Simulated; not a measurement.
# H_i (4-fold void) (+1) in a 90-atom cell of MgS (F-43m)

Aim: the structure, spin and electronic states of H_i (4-fold void) in MgS (F-43m) with charge +1. The model is a cell of 90 host atoms with 1 H put in.

Method: plane-wave PAW DFT, PBEsol; relaxation and single points of a defect supercell at fixed charge in a uniform background.

**1. The starting structure**

The cell holds 91 atoms: 45 Mg, 45 S and 1 H. Cell: a = 11.989 Å, b = 11.989 Å, c = 19.981 Å, α = 60.0°, β = 60.0°, γ = 60.0°. It derives from MgS (space group F-43m). Nearest the centre at fractional (0.250, 0.583, 0.550): H91 at 0.00 Å, Mg47 at 2.45 Å, Mg55 at 2.45 Å, Mg27 at 2.45 Å, Mg57 at 2.45 Å, S46 at 2.83 Å, S18 at 2.83 Å, S48 at 2.83 Å. The cell carries charge +1.

Screening for the image-charge correction: ε∞ = 4.14, ε0 = 6.69, from a response run on this crystal (DFPT, PBEsol) at that run's own cell.

The cell's shortest repeat is 12.0 Å.

**2. Geometry, PBEsol**

Random displacements of about 0.03 Å break the site symmetry at the start, so that the relaxation can reach a distorted minimum if there is one. Forces are taken at the zone centre alone. The cell holds 1 electron fewer than the neutral one, with a uniform background that keeps it neutral on the whole.

File qp1.relax_smeared/input.yaml:

```yaml
crystal:
  lattice:
    - [0.0, 2.8257662, 2.8257662]
    - [2.8257662, 0.0, 2.8257662]
    - [2.8257662, 2.8257662, 0.0]
  atoms:
    - { symbol: Mg, position: [0.0, 0.0, 0.0] }
    - { symbol: S, position: [0.25, 0.25, 0.25] }
  supercell: [3, 3, 5]
  defects: [{ interstitial: { symbol: H, position: [0.25, 0.583333, 0.55] } }]
total_charge: 1
basis:
  ecutwfc: 420
  xc_grid: 2
hamiltonian:
  xc: pbesol
kpoints:
  mp_grid: { grid: [1, 1, 1] }
scf:
  occupations: { method: fermi_dirac, width: 0.01 }
  max_iter: 60
output:
  forces: true
  charged_corrections: { epsilon: 4.14, static_epsilon: 6.69 }
relax:
  f_tol: 0.01
  max_steps: 80
  random_displacement: { amplitude: 0.03, seed: 7 }
checkpoint:
  write: "../qp1.relax_smeared.run"
  compress: false
  write_wavefunctions: true
  write_every: 100000
```

On the command line:

```sh
$ dft run input.yaml --threads 4 --pin off --max-ram 7536MiB --backend cpu --events-out ev --progress --plain --runs-dir out
```

Numbers of over 12 decimals in the logs are rounded to 6 here.

What it wrote:

```text
[... repeated set-up lines and file paths are left out, and long positions are rounded to six places ...]
Engine: dft, x86_64-unknown-linux-gnu
Pseudopotentials: kind: paw
Pseudopotential: Mg, paw, valence charge 10, recommended cutoff 420 eV (normal), Mg.paw
Pseudopotential: S, paw, valence charge 6, recommended cutoff 420 eV (normal), S.paw
Pseudopotential: H, paw, valence charge 1, recommended cutoff 420 eV (normal), H.paw
Functional definition: PBEsol
  exchange = pbesol_x
  correlation = pbesol_c
Crystal: 91 atoms, lattice volume = 2030.725 Å³
Basis set: ecut = 420 eV, 39527 PW (Γ), exchange–correlation on 162×162×270 points (8 copies of the dense FFT grid, shifted against one another)
Bands: 451, of which v1, the nominal top of the filled ones, is band 360 counted from 1 (359 counted from 0)
Symmetry: 1 space group operations
k-points: 1
Non-local potential: Mg, projectors of the file, l = 0: 3, l = 1: 2, l = 2: 1
Non-local potential: S, projectors of the file, l = 0: 2, l = 1: 2, l = 2: 2
Non-local potential: H, projectors of the file, l = 0: 2, l = 1: 1
PAW form: soft (Blöchl's): semilocal exchange-correlation on the pseudo side does not see the compensation charge
PAW frozen core: Mg, regenerated for the run's functional, and the local potential with it (the file was generated under x = pbe(κ = 0.804, μ = 0.219515), c = pbe(β = 0.066725))
PAW frozen core: S, regenerated for the run's functional, and the local potential with it (the file was generated under x = pbe(κ = 0.804, μ = 0.219515), c = pbe(β = 0.066725))
PAW one-centre angular grid: Mg, 110 points (default); XC on 64 Gauss nodes
PAW one-centre angular grid: S, 110 points (default); XC on 64 Gauss nodes
PAW one-centre angular grid: H, 110 points (default); XC on 64 Gauss nodes
Initial density: superposition of atomic densities (neutral atoms scaled as one to the charged cell's electrons: chi_scale 0, normalization atom), corrected by the library's trained network
Initial wavefunctions: pseudopotential atomic-orbital guess
Functional: x = pbesol(κ = 0.804, μ = 0.123457), c = pbesol(β = 0.046)
SCF iter   1: F=—  HF=-126005.495283 eV  |F-HF|=—  |Δ(HF+E_count)|=         —  Δρ=1.06e-2  dr2=7.17e0  ethr=1.77e-3  ⟨swp⟩=6.0  Hψ=1685  notcnv=0  defer=33
preconditioner: auto → Resta (q_TF=auto, 2.295 Å⁻¹)  ε∞=3.6  [insulator: Δε(μ)=1.828 eV  Ē_g=9.655 eV  σ=0.010 eV  W_gap=1.00  n_scr=418 (ndim 8)  ℏωp=15.6 eV  f_vac=0.018  D(μ)=0.00/eV (n_scr^D=0)  ε∞_Penn≈3.6]
SCF iter   2: F=—  HF=-126003.794810 eV  |F-HF|=—  |Δ(HF+E_count)|=    1.70e0  Δρ=3.55e-3  dr2=7.78e-1  ethr=9.95e-4  ⟨swp⟩=3.0  Hψ=661  notcnv=0  defer=83
SCF iter   3: F=—  HF=-126003.805644 eV  |F-HF|=—  |Δ(HF+E_count)|=   1.08e-2  Δρ=1.14e-2  dr2=1.00e1  ethr=1.08e-4  ⟨swp⟩=3.0  Hψ=706  notcnv=0  defer=85  recentre
SCF iter   4: F=—  HF=-126003.789279 eV  |F-HF|=—  |Δ(HF+E_count)|=   1.64e-2  Δρ=3.37e-3  dr2=9.32e-1  ethr=1.08e-4  ⟨swp⟩=3.0  Hψ=665  notcnv=0  defer=85
SCF iter   5: F=—  HF=-126003.708176 eV  |F-HF|=—  |Δ(HF+E_count)|=   8.11e-2  Δρ=2.68e-3  dr2=6.46e-1  ethr=1.08e-4  ⟨swp⟩=2.0  Hψ=655  notcnv=0  defer=85
SCF iter   6: F=—  HF=-126003.642462 eV  |F-HF|=—  |Δ(HF+E_count)|=   6.57e-2  Δρ=2.09e-3  dr2=3.73e-1  ethr=8.97e-5  ⟨swp⟩=2.0  Hψ=372  notcnv=0  defer=85
SCF iter   7: F=—  HF=-126003.605114 eV  |F-HF|=—  |Δ(HF+E_count)|=   3.73e-2  Δρ=1.54e-3  dr2=2.04e-1  ethr=5.18e-5  ⟨swp⟩=2.0  Hψ=523  notcnv=0  defer=85
SCF iter   8: F=—  HF=-126003.620797 eV  |F-HF|=—  |Δ(HF+E_count)|=   1.57e-2  Δρ=8.00e-3  dr2=5.04e0  ethr=2.84e-5  ⟨swp⟩=3.0  Hψ=511  notcnv=0  defer=85  recentre
SCF iter   9: F=—  HF=-126003.595220 eV  |F-HF|=—  |Δ(HF+E_count)|=   2.56e-2  Δρ=1.40e-3  dr2=1.58e-1  ethr=2.84e-5  ⟨swp⟩=3.0  Hψ=661  notcnv=0  defer=85
SCF iter  10: F=—  HF=-126003.584564 eV  |F-HF|=—  |Δ(HF+E_count)|=   1.07e-2  Δρ=8.46e-4  dr2=6.03e-2  ethr=2.19e-5  ⟨swp⟩=2.0  Hψ=367  notcnv=0  defer=85
SCF iter  11: F=—  HF=-126003.611797 eV  |F-HF|=—  |Δ(HF+E_count)|=   2.72e-2  Δρ=7.06e-3  dr2=4.07e0  ethr=8.37e-6  ⟨swp⟩=3.0  Hψ=511  notcnv=0  defer=85  recentre
SCF iter  12: F=—  HF=-126003.583047 eV  |F-HF|=—  |Δ(HF+E_count)|=   2.87e-2  Δρ=5.99e-4  dr2=3.02e-2  ethr=8.37e-6  ⟨swp⟩=2.0  Hψ=507  notcnv=0  defer=85
SCF iter  13: F=—  HF=-126003.582063 eV  |F-HF|=—  |Δ(HF+E_count)|=   9.84e-4  Δρ=1.10e-4  dr2=8.23e-4  ethr=4.19e-6  ⟨swp⟩=1.0  Hψ=519  notcnv=0  defer=85
SCF iter  14: F=—  HF=-126003.583177 eV  |F-HF|=—  |Δ(HF+E_count)|=   1.11e-3  Δρ=2.14e-4  dr2=3.69e-3  ethr=1.14e-7  ⟨swp⟩=2.0  Hψ=367  notcnv=0  defer=85
SCF iter  15: F=—  HF=-126003.583119 eV  |F-HF|=—  |Δ(HF+E_count)|=   5.74e-5  Δρ=1.30e-4  dr2=1.37e-3  ethr=1.14e-7  ⟨swp⟩=1.0  Hψ=366  notcnv=0  defer=85
SCF iter  16: F=—  HF=-126003.583087 eV  |F-HF|=—  |Δ(HF+E_count)|=   3.18e-5  Δρ=1.08e-5  dr2=1.06e-5  ethr=1.14e-7  ⟨swp⟩=1.0  Hψ=366  notcnv=0  defer=85
SCF iter  17: F=—  HF=-126003.583087 eV  |F-HF|=—  |Δ(HF+E_count)|=   3.55e-8  Δρ=1.22e-5  dr2=1.21e-5  ethr=1.47e-9  ⟨swp⟩=1.0  Hψ=366  notcnv=0  defer=85
SCF iter  18: F=—  HF=-126003.583087 eV  |F-HF|=—  |Δ(HF+E_count)|=   4.86e-9  Δρ=1.21e-5  dr2=1.23e-5  ethr=1.47e-9  ⟨swp⟩=1.0  Hψ=366  notcnv=0  defer=85
SCF iter  19: F=-126003.583086 eV  HF=-126003.583087 eV  |F-HF|=8.94e-7  |Δ(HF+E_count)|=   2.55e-7  Δρ=3.39e-6  dr2=9.97e-7  ethr=3.47e-10  ⟨swp⟩=2.0  Hψ=1001  notcnv=0
SCF 1 converged in 19 iterations: F = -126003.583086 eV  dr2 = 9.97e-7
  greatest PAW one-centre occupation: 1.000 electrons in one spin orbital (limit 2), on the Mg atom at site 2 (counted from 0), in its partial waves of l = 0
relax step   1: F+E_penalty+E_count = -126003.58308634 eV  Δ(F+E_penalty+E_count) = +0.000e0 eV  max|allowed force component| = 4.734e-1 eV/Å  Δτ_max = 0.0000 Å  (19 SCF iters, dr2 threshold 2.50e-6 eV, accepted)
[... the SCF cycles and remarks between the steps are left out from here to the last step ...]
relax step   2: F+E_penalty+E_count = -126003.94950447 eV  Δ(F+E_penalty+E_count) = -3.664e-1 eV  max|allowed force component| = 2.940e-1 eV/Å  Δτ_max = 0.0838 Å  (9 SCF iters, dr2 threshold 1.40e-5 eV, accepted)
relax step   3: F+E_penalty+E_count = -126004.14821536 eV  Δ(F+E_penalty+E_count) = -1.987e-1 eV  max|allowed force component| = 5.024e-1 eV/Å  Δτ_max = 0.1924 Å  (6 SCF iters, dr2 threshold 5.40e-6 eV, accepted)
relax step   4: F+E_penalty+E_count = -126004.36070415 eV  Δ(F+E_penalty+E_count) = -2.125e-1 eV  max|allowed force component| = 7.773e-1 eV/Å  Δτ_max = 0.1955 Å  (5 SCF iters, dr2 threshold 9.73e-5 eV, accepted)
[...]
relax step   8: F+E_penalty+E_count = -126005.72965442 eV  Δ(F+E_penalty+E_count) = -4.461e-1 eV  max|allowed force component| = 1.534e0 eV/Å  Δτ_max = 0.1953 Å  (5 SCF iters, dr2 threshold 1.00e-4 eV, accepted)
relax step   9: F+E_penalty+E_count = -126006.15110139 eV  Δ(F+E_penalty+E_count) = -4.214e-1 eV  max|allowed force component| = 7.123e-1 eV/Å  Δτ_max = 0.1952 Å  (5 SCF iters, dr2 threshold 1.00e-4 eV, accepted)
relax step  10: F+E_penalty+E_count = -126006.32543347 eV  Δ(F+E_penalty+E_count) = -1.743e-1 eV  max|allowed force component| = 1.870e0 eV/Å  Δτ_max = 0.1950 Å  (5 SCF iters, dr2 threshold 1.00e-4 eV, accepted)
relax step  11: F+E_penalty+E_count = -126006.45677575 eV  Δ(F+E_penalty+E_count) = -1.313e-1 eV  max|allowed force component| = 2.515e-1 eV/Å  Δτ_max = 0.1949 Å  (5 SCF iters, dr2 threshold 1.00e-4 eV, accepted)
relax step  12: F+E_penalty+E_count = -126006.50853732 eV  Δ(F+E_penalty+E_count) = -5.176e-2 eV  max|allowed force component| = 8.276e-2 eV/Å  Δτ_max = 0.2000 Å  (5 SCF iters, dr2 threshold 3.95e-6 eV, accepted)
relax step  13: F+E_penalty+E_count = -126006.51361244 eV  Δ(F+E_penalty+E_count) = -5.075e-3 eV  max|allowed force component| = 6.664e-2 eV/Å  Δτ_max = 0.1257 Å  (6 SCF iters, dr2 threshold 4.28e-7 eV, accepted)
relax step  14: F+E_penalty+E_count = -126006.51580183 eV  Δ(F+E_penalty+E_count) = -2.189e-3 eV  max|allowed force component| = 4.610e-2 eV/Å  Δτ_max = 0.0443 Å  (5 SCF iters, dr2 threshold 4.81e-7 eV, accepted)
relax step  15: F+E_penalty+E_count = -126006.51732648 eV  Δ(F+E_penalty+E_count) = -1.525e-3 eV  max|allowed force component| = 6.028e-2 eV/Å  Δτ_max = 0.0618 Å  (5 SCF iters, dr2 threshold 1.02e-6 eV, accepted)
relax step  16: F+E_penalty+E_count = -126006.51879532 eV  Δ(F+E_penalty+E_count) = -1.469e-3 eV  max|allowed force component| = 2.330e-2 eV/Å  Δτ_max = 0.0504 Å  (5 SCF iters, dr2 threshold 1.74e-6 eV, accepted)
relax step  17: F+E_penalty+E_count = -126006.51918364 eV  Δ(F+E_penalty+E_count) = -3.883e-4 eV  max|allowed force component| = 1.911e-2 eV/Å  Δτ_max = 0.0376 Å  (6 SCF iters, accepted)
relax step  18: F+E_penalty+E_count = -126006.51953368 eV  Δ(F+E_penalty+E_count) = -3.500e-4 eV  max|allowed force component| = 2.971e-2 eV/Å  Δτ_max = 0.0270 Å  (5 SCF iters, accepted)
relax step  19: F+E_penalty+E_count = -126006.51969074 eV  Δ(F+E_penalty+E_count) = -1.571e-4 eV  max|allowed force component| = 2.238e-2 eV/Å  Δτ_max = 0.0105 Å  (4 SCF iters, dr2 threshold 5.94e-7 eV, accepted)
relax step  20: F+E_penalty+E_count = -126006.51971438 eV  Δ(F+E_penalty+E_count) = -2.365e-5 eV  max|allowed force component| = 1.888e-2 eV/Å  Δτ_max = 0.0087 Å  (4 SCF iters, dr2 threshold 2.84e-7 eV, accepted)
relax step  21: F+E_penalty+E_count = -126006.51978863 eV  Δ(F+E_penalty+E_count) = -7.425e-5 eV  max|allowed force component| = 1.054e-2 eV/Å  Δτ_max = 0.0174 Å  (5 SCF iters, dr2 threshold 2.02e-7 eV, accepted)
SCF iter   1: F=—  HF=-126006.518845 eV  |F-HF|=—  |Δ(HF+E_count)|=         —  Δρ=1.14e-4  dr2=1.47e-4  ethr=2.28e-7  ⟨swp⟩=6.0  Hψ=1258  notcnv=0  defer=69
SCF iter   2: F=—  HF=-126006.518773 eV  |F-HF|=—  |Δ(HF+E_count)|=   7.22e-5  Δρ=6.00e-5  dr2=3.92e-5  ethr=2.04e-8  ⟨swp⟩=2.0  Hψ=767  notcnv=0  defer=69
SCF iter   3: F=—  HF=-126006.519815 eV  |F-HF|=—  |Δ(HF+E_count)|=   1.04e-3  Δρ=6.04e-6  dr2=9.27e-7  ethr=5.45e-9  ⟨swp⟩=3.0  Hψ=935  notcnv=0  defer=69
SCF iter   4: F=—  HF=-126006.519815 eV  |F-HF|=—  |Δ(HF+E_count)|=   1.57e-7  Δρ=1.84e-6  dr2=1.04e-7  ethr=1.39e-11  ⟨swp⟩=5.0  Hψ=1491  notcnv=0
SCF iter   5: F=-126006.519815 eV  HF=-126006.519815 eV  |F-HF|=8.29e-10  |Δ(HF+E_count)|=   2.91e-8  Δρ=4.00e-7  dr2=5.61e-9  ethr=1.39e-11  ⟨swp⟩=4.0  Hψ=1224  notcnv=0
SCF 22 converged in 5 iterations: F = -126006.519815 eV  dr2 = 5.61e-9
relax step  22: F+E_penalty+E_count = -126006.51981517 eV  Δ(F+E_penalty+E_count) = -2.654e-5 eV  max|allowed force component| = 5.511e-3 eV/Å  Δτ_max = 0.0101 Å  (5 SCF iters, accepted)
NSCF: frozen V_eff on 1 k-points
the band table was solved once a step of the walk had ended and its energy, with any forces and stress, was formed, with the checks that follow a solve (1677 applications of the Hamiltonian). They found nothing against the state; [...]
SCF converged after 5 iterations
Free energy (F): -126006.519815 eV
Harris-Foulkes:  -126006.519815 eV  (|F-HF|=8.29e-10)
Internal energy: -126006.519815 eV  (E = F + TS)
E sigma→0 (E₀):  -126006.519815 eV
Fermi energy:    4.805556 eV
--- Per-component energies (eV) ---
  E_band       = -16568.500177
  E_kinetic    = 8288.003887
  E_local      = -84723.171987  (includes V_loc(G=0)·N_el)
  E_nonlocal   = 5598.772544
  E_hartree    = 30672.951377
  E_xc         = -5654.550859
  E_vxc        = -5655.892799  (∫ρ·V_xc dr)
  E_paw        = -38942.865945  (= ΣΔE_a)
  E_vpaw       = -1422.114462  (= ΣTr[D̂ρ^β])
  E_aug_tail   = -0.001196  (compensation charges beyond the density's cutoff)
  E_ewald      = -41251.094156
  E_core_change = 5.436521  (= ΣΔE_core)
  E_smearing   = -0.000000  (= −TS)
  E_closure    = 0.000000  (closes the sum)
  E_deformation_potential = 10.547283  (in the stress; not in F)
  Σ components = -126006.519815   (vs F -126006.519815, Δ=0.00e0)
--- Forces (eV/Å), atoms counted from 1 ---
  atom   1  Mg    -0.00001297     0.00023643    -0.00018296
  atom   2  S     -0.00003433     0.00035224     0.00018650
  [... 15 atoms left out ...]
  atom  18  S      0.00039520     0.00004987     0.00076722
  [... 7 atoms left out ...]
  atom  26  S     -0.00063439     0.00130262     0.00004083
  atom  27  Mg     0.00010448     0.00008078    -0.00002250
  [... 18 atoms left out ...]
  atom  46  S      0.00551132    -0.00018552    -0.00399727
  atom  47  Mg     0.00001843    -0.00156940     0.00061136
  atom  48  S      0.00010026    -0.00103949    -0.00024903
  [... 6 atoms left out ...]
  atom  55  Mg     0.00129661    -0.00150343     0.00106833
  atom  56  S     -0.00023798    -0.00015679    -0.00106321
  atom  57  Mg    -0.00003548     0.00030029     0.00017770
  [... 33 atoms left out ...]
  atom  91  H     -0.00452749     0.00262748     0.00410224
  max |Σ_I F_I| component: 1.03e-5 eV/Å
--- Charged-cell corrections in eV (Makov–Payne, q = +1.000 e, ε = 6.690) ---
  F (periodic)     = -126006.519815  (uncorrected; the corrections below are reported, never added to it)
  E_corr1          = +0.230538  (monopole, q²α_M/2εL)
  F Makov-Payne    = -126006.289278  (F + E_corr1; no measured alignment; for a localised charge, not one spread in a band: unchecked)
  no potential alignment in this run, which stands beside a crystal: run the host's input off dft write-host-input, and read the two finished runs by dft place-levels (neither reads a slab, a wire or a sheet, whose cell leaves a vacuum)
--- Band table (eV) ---
  k-point 0: bands = ["-70.9913", "-70.6103", "-70.5461", "-70.5444", [... 443 left out ...] "10.8349", "10.8393", "10.8481", "10.8599"]
--- Relaxed structure (22 steps of the walk, 22 accepted, 0 SCFs on fresh bases) ---
  F+E_penalty+E_count = -126006.51981517 eV   max|allowed force component| = 5.511e-3 eV/Å
  atoms:
    - { symbol: Mg, position: [-0.000622, 0.001965, 0.000346] }
    - { symbol: S, position: [0.083119, 0.085422, 0.049971] }
    [... 15 atoms left out ...]
    - { symbol: S, position: [0.085899, 0.417938, 0.649119] }
    [... 7 atoms left out ...]
    - { symbol: S, position: [0.081832, 0.750930, 0.451277] }
    - { symbol: Mg, position: [-0.000863, 0.668906, 0.602072] }
    [... 18 atoms left out ...]
    - { symbol: S, position: [0.386433, 0.427666, 0.457266] }
    - { symbol: Mg, position: [0.332965, 0.322921, 0.614852] }
    - { symbol: S, position: [0.418967, 0.418792, 0.651984] }
    [... 6 atoms left out ...]
    - { symbol: Mg, position: [0.328948, 0.686821, 0.395594] }
    - { symbol: S, position: [0.417011, 0.752056, 0.451052] }
    - { symbol: Mg, position: [0.332571, 0.668886, 0.601560] }
    [... 33 atoms left out ...]
    - { symbol: H, position: [0.247570, 0.463342, 0.498082] }
```

It took 1.8 min on 4 threads of AMD EPYC 9R45, shared host; peak memory 2.9 GiB.

The steps of the relaxation:

| step | energy less that of the first step (eV) | largest force component (eV/Å) |
| --- | --- | --- |
| 1 | 0.0000 | 0.4734 |
| 2 | -0.3664 | 0.2940 |
| 3 | -0.5651 | 0.5024 |
| 4 | -0.7776 | 0.7773 |
| 5 | -1.0602 | 0.9720 |
| 6 | -1.3754 | 1.1209 |
| 7 | -1.7005 | 1.2684 |
| 8 | -2.1466 | 1.5345 |
| 9 | -2.5680 | 0.7123 |
| 10 | -2.7423 | 1.8699 |
| 11 | -2.8737 | 0.2515 |
| 12 | -2.9255 | 0.0828 |
| 13 | -2.9305 | 0.0666 |
| 14 | -2.9327 | 0.0461 |
| 15 | -2.9342 | 0.0603 |
| 16 | -2.9357 | 0.0233 |
| 17 | -2.9361 | 0.0191 |
| 18 | -2.9364 | 0.0297 |
| 19 | -2.9366 | 0.0224 |
| 20 | -2.9366 | 0.0189 |
| 21 | -2.9367 | 0.0105 |
| 22 | -2.9367 | 0.0055 |

The atoms that moved most (Å, from the sites as typed, ahead of the random displacement, the mean shift of all atoms taken out):

| atom | dx | dy | dz | length |
| --- | --- | --- | --- | --- |
| H91 | -1.753 | -0.752 | -1.037 | 2.171 |
| Mg75 | -0.208 | 0.248 | 0.240 | 0.403 |
| S46 | 0.194 | -0.152 | -0.163 | 0.295 |
| Mg47 | 0.120 | 0.209 | -0.091 | 0.257 |
| Mg55 | 0.107 | -0.098 | 0.134 | 0.197 |
| Mg45 | -0.102 | -0.097 | -0.075 | 0.159 |
| S48 | 0.044 | 0.049 | 0.038 | 0.076 |
| Mg77 | 0.036 | 0.061 | 0.004 | 0.071 |

The largest force component ends at 0.0055 eV/Å, within the tolerance of 0.01 eV/Å. The energy fell by 2.94 eV, counted from the randomly displaced start.

Neighbours of H91 at the end:

| atom | distance (Å) |
| --- | --- |
| S46 | 1.378 |
| Mg47 | 2.462 |
| S18 | 2.593 |
| Mg55 | 2.730 |
| Mg45 | 2.733 |
| S26 | 2.914 |
| S16 | 2.919 |
| Mg27 | 3.295 |
| Mg17 | 3.299 |

Among the atoms that came to bonding distance: S46–H91 1.38 Å (from 2.83).

[end of part 1 of 2]

[Logs are printed without paths, hosts, clocks, repeated set-up lines and the standing remarks that a program may print on its own settings, such as how far it seeks lower states.]

[Hosts, paths, dates, database ids (printed as entryN), source tags and the programs' standing remarks are cut or masked in the printed files.]

[A defect's name tells the site on which it was built; relaxed atoms can leave that site.]

[For some hosts the program warned that the k-mesh of the response run may be too coarse for force constants and the static dielectric constant; such warnings are not shown here.]
